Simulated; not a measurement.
# La (P6_3/mmc) as a conductor: channels at the Fermi level

Is La (P6_3/mmc) a good ballistic conductor along one low-index direction?

Method: plane-wave DFT, PBE, fully relativistic PAW files, spin-orbit coupling; ballistic transport by layer matching (Landauer), zero bias.

### 1. The structure

It takes space group P6_3/mmc (No. 194, hexagonal). The conventional cell has a = 3.770 Å, b = 3.770 Å, c = 12.159 Å, α = 90.00°, β = 90.00°, γ = 120.00°. Nearest to La lie 12 La at 3.74 to 3.77 Å. Nearest to La lie 12 La at 3.74 to 3.77 Å.

### 2. Ground state

A single point of the primitive cell comes first: the pressure and the density of states show where the cell and the Fermi level stand.

Input file input.yaml:

```yaml
crystal:
  lattice:
    - [3.77, 0.0, 0.0]
    - [-1.885, 3.2649157723, 0.0]
    - [0.0, 0.0, 12.159]
  atoms:
    - { symbol: La, position: [0.0, 0.0, 0.0] }
    - { symbol: La, position: [0.0, 0.0, 0.5] }
    - { symbol: La, position: [0.3333333333, 0.6666666667, 0.75] }
    - { symbol: La, position: [0.6666666667, 0.3333333333, 0.25] }
hamiltonian:
  xc: pbe
  pseudopotentials: { kind: paw_fr }
scf:
  occupations: { method: fermi_dirac, width: 0.1 }
magnetization:
  noncollinear: true
  spin_orbit: true
kpoints:
  mp_grid: { grid: [13, 13, 4] }
output:
  dos: { projected: false, e_range: [-8, 6], de: 0.05 }
  forces: true
  stress: true
```

The run is started by

```
> dft run input.yaml --threads 4 --pin off --max-ram 8192MiB --backend cpu --events-out ev --progress --plain --runs-dir out
```

Numbers of over 12 decimals in the logs are rounded to 6 here.

The program printed:

```text
Engine: dft, x86_64-unknown-linux-gnu
Pseudopotentials: kind: paw_fr
Pseudopotential: La, paw_fr, valence charge 11, recommended cutoff 420 eV (normal), La.paw#standard-fr
Functional definition: PBE
  parameter kappa = 0.804
  parameter beta = 0.066725
  exchange = pbe_x(kappa = kappa, mu = beta*pi^2/3)
  correlation = pbe_c(beta = beta)
non-collinear run that drives no moment, with spin-orbit: no starting moment large enough to seed its density (crystal.atoms[].spin), no starting occupations that ask for one, no magnetisation constraint and no magnetic field, so the semilocal B_xc is pinned to zero
Crystal: 4 atoms, lattice volume = 149.662 Å³
Basis set: ecut = 420 eV, 2933 PW (Γ), exchange–correlation on 54×54×180 points (8 copies of the dense FFT grid, shifted against one another)
Bands: 54, of which v1, the nominal top of the filled ones, is band 44 counted from 1 (43 counted from 0)
Symmetry: 24 space group operations + 24 with time reversal
Magnetic group: BNS 194.264 (UNI 1494), of the structure as read, at distance tolerance 5.3e-5 Å
k-points: 63 of 676
Projection manifold: j_resolved (fully-relativistic pseudo-atomic orbitals)
Non-local potential: La, projectors of the file, l = 0: 3, l = 1: 4, l = 2: 4, l = 3: 6
PAW form: soft (Blöchl's): semilocal exchange-correlation on the pseudo side does not see the compensation charge
PAW one-centre angular grid: La, 590 points (default); XC on 64 Gauss nodes
Initial density: superposition of atomic densities (chi_scale 0.1, normalization cell)
Initial wavefunctions: pseudopotential atomic-orbital guess
Functional: x = pbe(κ = 0.804, μ = 0.219515), c = pbe(β = 0.066725)
SCF iter   1: F=—  HF=-25022.066401 eV  |F-HF|=—  |Δ(HF+E_count)|=         —  Δρ=2.11e-2  dr2=7.70e-1  dr2_m=0.00e0 (ungated)  ethr=3.10e-3  |M|=0.00e0 ∫|m|=0.00e0 μB  |m|>n=0.0e0 m-floor=0.0e0 τ_xc=0.0e0  β_m=0.30  ⟨swp⟩=5.3  Hψ=11146  notcnv=0
preconditioner: auto → Kerker (q_TF=auto, 2.225 Å⁻¹)  [metal: Δε(μ)=0.023 eV  Ē_g=11.924 eV  σ=0.100 eV  W_gap=0.06  n_scr=38 (ndim 8)  ℏωp=18.2 eV  f_vac=0.000  D(μ)=6.28/eV (n_scr^D=52)]
spin=Noncollinear: Kerker preconditioning applied to the charge; magnetization (m_x, m_y, m_z) channels mix plain (no charge-response kernel on spin).
SCF iter   2: F=—  HF=-25021.917494 eV  |F-HF|=—  |Δ(HF+E_count)|=   1.49e-1  Δρ=1.51e-2  dr2=4.06e-1  dr2_m=0.00e0 (ungated)  ethr=1.75e-3  |M|=0.00e0 ∫|m|=0.00e0 μB  |m|>n=0.0e0 m-floor=0.0e0 τ_xc=0.0e0  β_m=0.65  ⟨swp⟩=2.9  Hψ=2231  notcnv=0
SCF iter   3: F=—  HF=-25021.746406 eV  |F-HF|=—  |Δ(HF+E_count)|=   1.71e-1  Δρ=1.58e-3  dr2=3.21e-3  dr2_m=0.00e0 (ungated)  ethr=9.22e-4  |M|=0.00e0 ∫|m|=0.00e0 μB  |m|>n=0.0e0 m-floor=0.0e0 τ_xc=0.0e0  β_m=0.82  ⟨swp⟩=5.6  Hψ=3686  notcnv=0  defer=8
SCF iter   4: F=—  HF=-25021.748147 eV  |F-HF|=—  |Δ(HF+E_count)|=   1.74e-3  Δρ=8.21e-4  dr2=1.39e-3  dr2_m=0.00e0 (ungated)  ethr=7.30e-6  |M|=0.00e0 ∫|m|=0.00e0 μB  |m|>n=0.0e0 m-floor=0.0e0 τ_xc=0.0e0  β_m=0.87  ⟨swp⟩=2.9  Hψ=3678  notcnv=0  defer=4
SCF iter   5: F=—  HF=-25021.747755 eV  |F-HF|=—  |Δ(HF+E_count)|=   3.92e-4  Δρ=1.42e-4  dr2=3.62e-5  dr2_m=0.00e0 (ungated)  ethr=3.15e-6  |M|=0.00e0 ∫|m|=0.00e0 μB  |m|>n=0.0e0 m-floor=0.0e0 τ_xc=0.0e0  β_m=0.93  ⟨swp⟩=2.8  Hψ=3811  notcnv=0
SCF iter   6: F=—  HF=-25021.747673 eV  |F-HF|=—  |Δ(HF+E_count)|=   8.24e-5  Δρ=4.32e-5  dr2=3.57e-6  dr2_m=0.00e0 (ungated)  ethr=8.23e-8  |M|=0.00e0 ∫|m|=0.00e0 μB  |m|>n=0.0e0 m-floor=0.0e0 τ_xc=0.0e0  β_m=0.95  ⟨swp⟩=2.4  Hψ=3213  notcnv=0
SCF iter   7: F=-25021.747672 eV  HF=-25021.747672 eV  |F-HF|=3.51e-8  |Δ(HF+E_count)|=   1.07e-6  Δρ=4.22e-6  dr2=6.15e-8  dr2_m=0.00e0 (ungated)  ethr=2.27e-10  |M|=0.00e0 ∫|m|=0.00e0 μB  |m|>n=0.0e0 m-floor=0.0e0 τ_xc=0.0e0  ⟨swp⟩=11.5  Hψ=11506  notcnv=0
SCF 1 converged in 7 iterations: F = -25021.747672 eV  dr2 = 6.15e-8
  greatest PAW one-centre occupation: 0.974 electrons in one spin orbital (limit 2), on the La atom at site 3 (counted from 0), in its partial waves of l = 0
SCF converged after 7 iterations
Magnetization: |M| = 0.0000 μB,  M = (+0.0000, +0.0000, +0.0000) μB
Absolute magnetization: 0.0000 μB (∫|m|)
  site 0: m = (+0.0000, +0.0000, +0.0000) μB, |m| = 0.0000 μB  (R = 1.54 Å)
  site 1: m = (+0.0000, +0.0000, +0.0000) μB, |m| = 0.0000 μB  (R = 1.54 Å)
  site 2: m = (+0.0000, +0.0000, +0.0000) μB, |m| = 0.0000 μB  (R = 1.54 Å)
  site 3: m = (+0.0000, +0.0000, +0.0000) μB, |m| = 0.0000 μB  (R = 1.54 Å)
Free energy (F): -25021.747672 eV
Harris-Foulkes:  -25021.747672 eV  (|F-HF|=3.51e-8)
Internal energy: -25021.526144 eV  (E = F + TS)
E sigma→0 (E₀):  -25021.636908 eV
Entropy (-TS):   -0.221528 eV (-55.382 meV/atom)
Fermi energy:    10.940154 eV
--- Per-component energies (eV) ---
  E_band       = -187.160453
  E_kinetic    = 771.280226
  E_local      = -1348.354374  (includes V_loc(G=0)·N_el)
  E_nonlocal   = 378.096359
  E_hartree    = 426.577991
  E_xc         = -556.389343
  E_vxc        = -589.000066  (∫ρ·V_xc dr)
  E_paw        = -21683.633221  (= ΣΔE_a)
  E_vpaw       = -252.340092  (= ΣTr[D̂ρ^β])
  E_aug_tail   = -0.000001  (compensation charges beyond the density's cutoff)
  E_ewald      = -3009.103781
  E_smearing   = -0.221528  (= −TS)
  E_closure    = 0.000000  (closes the sum)
  Σ components = -25021.747672   (vs F -25021.747672, Δ=0.00e0)
--- Forces (eV/Å), atoms counted from 1 ---
  atom   1  La     0.00000000    -0.00000000     0.00000000
  atom   2  La     0.00000000    -0.00000000     0.00000000
  atom   3  La    -0.00000000    -0.00000000     0.00000000
  atom   4  La     0.00000000     0.00000000     0.00000000
  max |Σ_I F_I| component: 4.21e-30 eV/Å
--- Stress (GPa, compression-positive) ---
       -0.042154       0.000000       0.000000
        0.000000      -0.042154       0.000000
        0.000000       0.000000      -0.172990
  P = ⅓ Tr σ = -0.0858 GPa (-0.858 kbar)
--- Band table (eV; the first three rows and the last of 63) ---
  k-point 0: bands = [... 40 lower, 11.4306, 11.4306, 11.5540, 11.5540, 12.1380, 12.1380, 12.1697, 12.1697, ... 6 higher]
  k-point 1: bands = [... 40 lower, 11.5037, 11.5037, 11.7709, 11.7709, 11.9708, 11.9708, 12.1567, 12.1567, ... 6 higher]
  k-point 2: bands = [... 40 lower, 11.7194, 11.7194, 11.7194, 11.7194, 12.1314, 12.1314, 12.1314, 12.1314, ... 6 higher]
  k-point 62: bands = [... 40 lower, 10.8357, 10.8357, 10.8851, 10.8851, 10.9134, 10.9134, 10.9938, 10.9938, ... 6 higher]
```

The job ended after 22 s (4 threads of Intel Xeon 6975P-C (Granite Rapids), shared host; peak memory 1.6 GiB).

Numbers from this step:

```yaml
free_energy: -25021.7477 eV
energy_at_zero_smearing: -25021.6369 eV
fermi_energy: 10.94 eV
pressure: -0.08577 GPa
```

The density of states has structure finer than the step of the table below, so its rows give means over 0.2 eV, whole bins alone (the curve runs from -8 to 0.5 eV). Peaks (eV: height): -1.05: 8.52, -0.80: 7.74, 0.05: 9.94.

Cut short of the highest computed levels, where the bands run out. Table of density of states by energy, zero at the Fermi level; means over each step:

energy (eV), density of states (states/eV a cell) and a bar:
```
     -3.4       0.00 
     -3.2       0.02 
     -3.0       0.16 #
     -2.8       0.27 #
     -2.6       0.37 #
     -2.4       0.48 ##
     -2.2       0.61 ##
     -2.0       0.80 ###
     -1.8       1.79 #######
     -1.6       5.13 ####################
     -1.4       6.48 #########################
     -1.2       7.56 #############################
     -1.0       7.39 ############################
     -0.8       7.32 ############################
     -0.6       6.50 #########################
     -0.4       6.27 ########################
     -0.2       5.21 ####################
      0.0       6.63 #########################
      0.2       7.80 ##############################
      0.4       6.37 ########################
```

The pressure of -0.086 GPa shows that this functional would shrink the cell, by an amount that the stiffness sets; the lattice is kept as given.

### 3. Current along the normal of (001)

The cell is set up so that its first two vectors span the (001) plane. A perfect crystal passes every channel, so the count of right-moving states at the Fermi level is the result. The mesh across the current, 22×22, is finer than the density's, because channels open and close sharply across the zone. Energies from -0.27 to 0.27 eV in steps of 0.036 eV cover the slope of the Fermi function at 300 K, so the program can form a conductance.

input.yaml, the sections that differ from step 2:

```yaml
crystal:
  lattice:
    - [3.77, 0.0, 0.0]
    - [-1.885, 3.2649157723, 0.0]
    - [0.0, 0.0, 12.159]
  atoms:
    - { symbol: La, position: [0.0, 0.0, 0.0] }
    - { symbol: La, position: [0.3333333333, 0.6666666667, 0.25] }
    - { symbol: La, position: [0.0, 0.0, 0.5] }
    - { symbol: La, position: [0.6666666667, 0.3333333333, 0.75] }
kpoints:
  mp_grid: { grid: [12, 12, 4] }
output:
  transmission:
    leads: [[0, 0]]
    kmesh: [22, 22]
    e_range: [-0.27, 0.27]
    de: 0.036
# hamiltonian, scf, magnetization: as in step 2
```

The program printed:

```text
[...]
Crystal: 4 atoms, lattice volume = 149.662 Å³
Basis set: ecut = 420 eV, 2933 PW (Γ)
Bands: 54, of which v1, the nominal top of the filled ones, is band 44 counted from 1 (43 counted from 0)
Symmetry: 24 space group operations + 24 with time reversal
[...]
k-points: 57 of 576
Projection manifold: j_resolved (fully-relativistic pseudo-atomic orbitals)
[...]
SCF iter   1: F=—  HF=-25022.067781 eV  |F-HF|=—  |Δ(HF+E_count)|=         —  Δρ=2.12e-2  dr2=7.70e-1  dr2_m=0.00e0 (ungated)  ethr=3.10e-3  |M|=0.00e0 ∫|m|=0.00e0 μB  |m|>n=0.0e0 m-floor=0.0e0 τ_xc=0.0e0  β_m=0.30  ⟨swp⟩=5.3  Hψ=10142  notcnv=0
[...]
SCF iter   7: F=-25021.748772 eV  HF=-25021.748772 eV  |F-HF|=1.79e-8  |Δ(HF+E_count)|=   9.93e-7  Δρ=4.29e-6  dr2=4.22e-8  dr2_m=0.00e0 (ungated)  ethr=2.27e-10  |M|=0.00e0 ∫|m|=0.00e0 μB  |m|>n=0.0e0 m-floor=0.0e0 τ_xc=0.0e0  ⟨swp⟩=9.5  Hψ=8282  notcnv=0
SCF 1 converged in 7 iterations: F = -25021.748772 eV  dr2 = 4.22e-8
[...]
transmission: 90 of 780 steps passed
transmission: 165 of 780 steps passed
[...]
transmission: 780 of 780 steps passed
SCF converged after 7 iterations
Magnetization: |M| = 0.0000 μB,  M = (+0.0000, +0.0000, +0.0000) μB
Absolute magnetization: 0.0000 μB (∫|m|)
  site 0: m = (+0.0000, +0.0000, +0.0000) μB, |m| = 0.0000 μB  (R = 1.54 Å)
  site 1: m = (+0.0000, +0.0000, +0.0000) μB, |m| = 0.0000 μB  (R = 1.54 Å)
  site 2: m = (+0.0000, +0.0000, +0.0000) μB, |m| = 0.0000 μB  (R = 1.54 Å)
  site 3: m = (+0.0000, +0.0000, +0.0000) μB, |m| = 0.0000 μB  (R = 1.54 Å)
Free energy (F): -25021.748772 eV
[...]
Internal energy: -25021.530101 eV  (E = F + TS)
E sigma→0 (E₀):  -25021.639437 eV
Entropy (-TS):   -0.218672 eV (-54.668 meV/atom)
Fermi energy:    10.939716 eV
[...]
--- Band table (eV; the first three rows and the last of 57) ---
  k-point 0: bands = [... 40 lower, 11.4307, 11.4307, 11.5536, 11.5536, 12.1377, 12.1377, 12.1689, 12.1689, ... 6 higher]
  k-point 1: bands = [... 40 lower, 11.5037, 11.5037, 11.7706, 11.7706, 11.9706, 11.9706, 12.1565, 12.1565, ... 6 higher]
  k-point 2: bands = [... 40 lower, 11.7194, 11.7194, 11.7194, 11.7194, 12.1311, 12.1311, 12.1311, 12.1311, ... 6 higher]
  k-point 56: bands = [... 40 lower, 10.8442, 10.8442, 10.8725, 10.8725, 10.9532, 10.9532, 11.0054, 11.0054, ... 6 higher]
--- Transmission ---
  basis      : 109 plane waves across, 15 finite elements along
  points     : 52, standing for a mesh of 22 x 22
  filling    : by the input's occupations and mesh, since the crystals that have channels conduct as metals do. If one of these is a semiconductor, that mesh has misplaced its level
  energies   : 16 from -0.270000 to 0.270000 eV about the Fermi level, 0.036000 eV apart; the leads are filled to 0.000000 eV, and channels, transmission and decay are at 0.018000 eV
  crystal 0  : La4, at the sites [0, 0], period 12.1590 Å: whole cells are its period
    offset         : up to 0.0000 Å between an atom of the period and one for which it stands
    filled         : 16.8 meV under the level at which it is neutral
    channels       : 2.045455e0 of both spins
    conductance    : 5.6643e14 S/m² at 300 K; may be off by some 0.1 % by where its bands' edges are placed, 10.9 % from the k-mesh, 6.7 % from the distance to neutral
    slowest decay  : 0.0215 /Å at (0.2727, 0.2273)
```

Elapsed: 5.7 min, on 4 threads; peak memory 1.6 GiB; 20 min of CPU time.

Numbers from this step:

- free energy: -25021.7488 eV
- energy at zero smearing: -25021.6394 eV
- cell area: 12.31 Å²
- ballistic conductance of the lead: 5.66e14 S/m²
- estimated errors of the lead's conductance: 0.1, 10.9, 6.7 % (band edges, k-mesh, distance from neutral)
- lead conductance per cell: 0.8998 G₀

Both spins together. Table of open channels, zone mean, lead by energy, zero at the Fermi level:

| energy (eV) | open channels, zone mean, lead |
| --- | --- |
| -0.270 | 1.71 |
| -0.234 | 1.31 |
| -0.198 | 1.57 |
| -0.162 | 1.55 |
| -0.126 | 1.35 |
| -0.090 | 0.979 |
| -0.054 | 1.35 |
| -0.018 | 1.60 |
| 0.018 | 2.05 |
| 0.054 | 2.10 |
| 0.090 | 2.37 |
| 0.126 | 2.49 |
| 0.162 | 2.34 |
| 0.198 | 2.37 |
| 0.234 | 2.37 |
| 0.270 | 2.02 |

Open channels over k1 and k2. At -0.0180 eV from the Fermi level (the log's summary may quote the solved energy on the other side of it), spin spinor.

Values, 12 rows by 16 columns, each cell a mean:
```
2.00 2.00 2.00 1.60 2.88 2.05 2.00 2.00 2.00 2.00 2.00 1.27 1.39 0.40 1.50 2.00
1.47 2.00 0.51 0.98 2.48 3.17 2.76 0.78 0.48 1.67 1.93 0.81 0.69 1.75 1.07 0.98
0.40 2.05 2.84 0.40 2.48 1.52 1.93 2.13 1.09 1.88 2.41 1.09 1.79 0.73 0.79 1.59
0.66 2.64 3.70 1.59 2.28 1.98 1.64 1.64 2.28 1.36 2.51 3.77 1.69 0.56 1.45 1.45
2.00 2.00 3.07 1.12 1.93 1.64 0.00 0.00 0.20 1.32 2.40 1.24 2.51 1.95 2.00 2.00
2.00 2.00 0.36 0.66 2.63 1.74 0.00 0.00 0.00 0.00 0.84 2.73 1.45 0.17 1.40 2.00
2.00 2.00 1.90 1.24 2.05 1.36 1.50 0.25 0.00 0.00 0.18 2.00 2.12 0.53 1.90 2.00
1.47 2.00 1.93 1.34 2.84 2.74 2.26 1.67 0.73 0.73 0.84 2.00 2.12 2.25 3.42 1.67
0.40 0.86 0.73 0.40 2.25 2.94 2.18 2.15 2.55 1.95 2.25 2.25 2.71 1.19 3.75 2.53
0.66 0.66 1.59 1.45 0.53 0.63 2.25 0.96 0.30 0.89 2.41 1.82 1.12 0.26 1.50 1.60
2.00 1.60 0.96 0.86 0.40 1.82 2.00 2.00 1.27 2.07 2.81 3.77 3.07 1.39 1.60 2.00
2.00 2.00 1.82 0.66 0.66 1.02 2.00 2.00 2.00 2.00 1.82 0.66 0.66 1.02 2.00 2.00
```
Columns: k1 (b1) from -0.5 to 0.455; rows upwards: k2 (b2) from -0.5 to 0.455.

(Continued in part 2 of 2.)

[Logs are printed without paths, hosts, clocks, repeated set-up lines and the standing remarks that a program may print on its own settings, such as how far it seeks lower states.]

[Hosts, paths, dates, database ids (printed as entryN), source tags and the programs' standing remarks are cut or masked in the printed files.]
